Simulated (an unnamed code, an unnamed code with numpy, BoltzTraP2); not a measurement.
# Strain and the band edges of SnO2 (Cassiterite), part 2 of 2

What does a small strain do to the gap and valleys of SnO2 (Cassiterite)?

unnamed code; DFT LDA, scalar-relativistic, plane waves, PAW.

So far. Step 5 (Strained cell: uniform, -0.5 %): The pressure is 2.25 GPa.

## 8. Strained cell: along z, +0.5 % (continued)

From the run's Fermi level; bands 1 to 26 are filled. Levels at the listed points:

| k1 | k2 | k3 | band 24 (eV) | band 25 (eV) | band 26 (eV) | band 27 (eV) | band 28 (eV) | band 29 (eV) |
| --- | --- | --- | --- | --- | --- | --- | --- | --- |
| 0 | 0 | 0 | -1.311 | -1.311 | -0.5212 | 0.5212 | 5.32 | 5.516 |
| 0 | 0 | 0 | -1.311 | -1.311 | -0.5212 | 0.5212 | 5.32 | 5.516 |

## 9. Strained cell: along z, -0.5 %

The opposite sign, so that central differences cancel the even orders.

The cell differs from the one that the last finished run ended in (c 3.202 → 3.171 Å).

input.yaml

```yaml
crystal:
  lattice:
    - [4.738, 0.0, 0.0]
    - [0.0, 4.738, 0.0]
    - [0.0, 0.0, 3.1705675]
  atoms:
    - { symbol: Sn, position: [0.0, 0.0, 0.0] }
    - { symbol: Sn, position: [0.5, 0.5, 0.5] }
    - { symbol: O, position: [0.3060852451, 0.3060852451, 0.0] }
    - { symbol: O, position: [0.1939147549, 0.8060852451, 0.5] }
    - { symbol: O, position: [0.6939147549, 0.6939147549, 0.0] }
    - { symbol: O, position: [0.8060852451, 0.1939147549, 0.5] }
kpoints:
  mp_grid: { grid: [6, 6, 8] }
hamiltonian:
  xc: lda
scf:
  occupations: { method: gaussian, width: 0.01 }
  n_extra_bands: 8
output:
  forces: true
  stress: true
  eigenvalues: true
  eigenstates: { kpoints: [[0.0, 0.0, 0.0], [0.0, 0.0, 0.0]] }
  write_potential: true
  volumetric_format: npy
relax:
  adjacent_minimum: "off"
  f_tol: 0.002
  max_steps: 30
```

On the command line:

```sh
> dft run input.yaml --threads 4 --pin off --max-ram 9216MiB --backend cpu --events-out ev --progress --plain --runs-dir out
```

Numbers of over 12 decimals in the logs are rounded to 6 here.

What it wrote:

```text
[...]
Crystal: 6 atoms, lattice volume = 71.175 Å³
Basis set: ecut = 420 eV, 1411 PW (Γ)
Bands: 34, of which v1, the nominal top of the filled ones, is band 26 counted from 1 (25 counted from 0)
Symmetry: 16 space group operations
[...]
k-points: 50 of 288
[...]
--- Relaxed structure (3 steps of the walk, 3 accepted, 0 SCFs on fresh bases) ---
  F+E_penalty+E_count = -13980.35991549 eV   max|allowed force component| = 3.643e-5 eV/Å
  atoms:
    - { symbol: Sn, position: [0, 0, 0.0] }
    - { symbol: Sn, position: [0.5, 0.5, 0.5] }
    - { symbol: O, position: [0.305845, 0.305845, 0.0] }
    - { symbol: O, position: [0.194155, 0.805845, 0.5] }
    - { symbol: O, position: [0.694155, 0.694155, 0.0] }
    - { symbol: O, position: [0.805845, 0.194155, 0.5] }
[key lines of the parts left out:]
SCF converged after 4 iterations
Free energy (F): -13980.359915 eV
Fermi energy:    9.829610 eV
P = ⅓ Tr σ = 0.2569 GPa (2.569 kbar)
```

It took 4.1 s on 4 threads of Arm Neoverse V2, shared host; peak memory 0.44 GiB.

From the run's Fermi level; bands 1 to 26 are filled. Levels at the listed points:

| k1 | k2 | k3 | band 24 (eV) | band 25 (eV) | band 26 (eV) | band 27 (eV) | band 28 (eV) | band 29 (eV) |
| --- | --- | --- | --- | --- | --- | --- | --- | --- |
| 0 | 0 | 0 | -1.406 | -1.406 | -0.5909 | 0.5909 | 5.45 | 5.565 |
| 0 | 0 | 0 | -1.406 | -1.406 | -0.5909 | 0.5909 | 5.45 | 5.565 |

## 10. Deformation potentials

Levels of different cells share no zero. Differences between bands need none; single edges are taken against the potential at the nuclei.

This step: DFT LDA, scalar-relativistic, plane waves, PAW (unnamed code with numpy post-processing).

Numbers from this step:

* modulus for uniform scaling (Voigt): 206.4 GPa
* conduction volume potential: -9.186 eV, from the electrostatic potential at the nuclei
* valence volume potential: 1.99 eV, from the electrostatic potential at the nuclei
* longitudinal constants: 242.6, 242.6, 425.7 GPa, along x, y and z of the run's Cartesian frame, ions relaxed
* effective acoustic potentials: 10.22, 1.95 eV, electrons and holes, as the scattering model takes them: the volume part, with a shear part where a uniaxial potential or b and d were obtained; below cubic symmetry the r.m.s. over the strain directions that were run, each counted once
* bulk modulus: 197.7 GPa
* volume deformation potential of the gap: -11.18 eV, dE_gap/dlnV
* pressure coefficient of the gap: 53.1 meV/GPa

Central differences at +-0.005; hydro per unit volume strain; mean over a degenerate set; potential at the nuclei: smooth potential under a Gaussian of 0.2 Å, mean over atoms; neither reference gives absolute potentials. Deformation, by row:

| strain | band | point | kx (Å⁻¹) | ky (Å⁻¹) | kz (Å⁻¹) | dE/d(strain), from the electrostatic potential at the nuclei (eV) | the same from the deepest semicore band (eV) | lowest branch less the mean (eV) | highest branch less the mean (eV) |
| --- | --- | --- | --- | --- | --- | --- | --- | --- | --- |
| hydro | conduction | Γ | 0 | 0 | 0 | -9.186 | - | - | - |
| hydro | valence | Γ | 0 | 0 | 0 | 1.99 | - | - | - |
| xx | conduction | Γ | 0 | 0 | 0 | -7.616 | - | - | - |
| xx | valence | Γ | 0 | 0 | 0 | 2.192 | - | - | - |
| zz | conduction | Γ | 0 | 0 | 0 | -12.29 | - | - | - |
| zz | valence | Γ | 0 | 0 | 0 | 1.662 | - | - | - |

One per cent more volume, by uniform scaling, moves the gap of 1.11 eV by -112 meV.

## 11. Outcome

```yaml
modulus_for_uniform_scaling_voigt: 206.4 GPa
conduction_volume_potential: -9.186 eV, from the electrostatic potential at the nuclei
valence_volume_potential: 1.99 eV, from the electrostatic potential at the nuclei
longitudinal_constants: 242.6, 242.6, 425.7 GPa, along x, y and z of the run's Cartesian frame, ions relaxed
effective_acoustic_potentials: 10.22, 1.95 eV, electrons and holes, as the scattering model takes them: the volume part, with a shear part where a uniaxial potential or b and d were obtained; below cubic symmetry the r.m.s. over the strain directions that were run, each counted once
bulk_modulus: 197.7 GPa
volume_deformation_potential_of_the_gap: -11.18 eV, dE_gap/dlnV
pressure_coefficient_of_the_gap: 53.1 meV/GPa
```

The gap changes by -11.18 eV per unit of uniform volume strain, and by 53 meV per GPa of hydrostatic pressure. Uniform shrinking of the cell opens the gap. Differences between bands need no reference. Shifts of a single edge depend on the reference, and the one used here is not absolute. Spin–orbit coupling is left out, which can shift and split bands of the heavier elements. Heavy hole masses rest on level differences of a few meV, which the changing plane-wave count disturbs at this cutoff; they can be off by a quarter. Below cubic symmetry pressure strains the axes unequally, so the pressure coefficient is built from the potentials along the axes and differs from −a/B.

Computed beside measured:

| quantity | measured | LDA |
| --- | --- | --- |
| band gap (least gap) (eV) | 3.6 | 1.11 (-2.49 eV) |

Measured values from pmc:9565917 (2022).

**Verdict.** The band gap is off by -2.49 eV. Local and semilocal functionals usually give gaps below the measured ones. Spin-orbit coupling, left out here, can change the gap with such heavy elements. Zero-point and thermal motion shift the measured gap.

[Launcher and loader lines and one remark on files are left out of these logs.]

[Logs are printed without paths, hosts, clocks, repeated set-up lines and the standing remarks that a program may print on its own settings, such as how far it seeks lower states.]

[Hosts, paths, dates, database ids (printed as entryN), source tags and the programs' standing remarks are cut or masked in the printed files.]
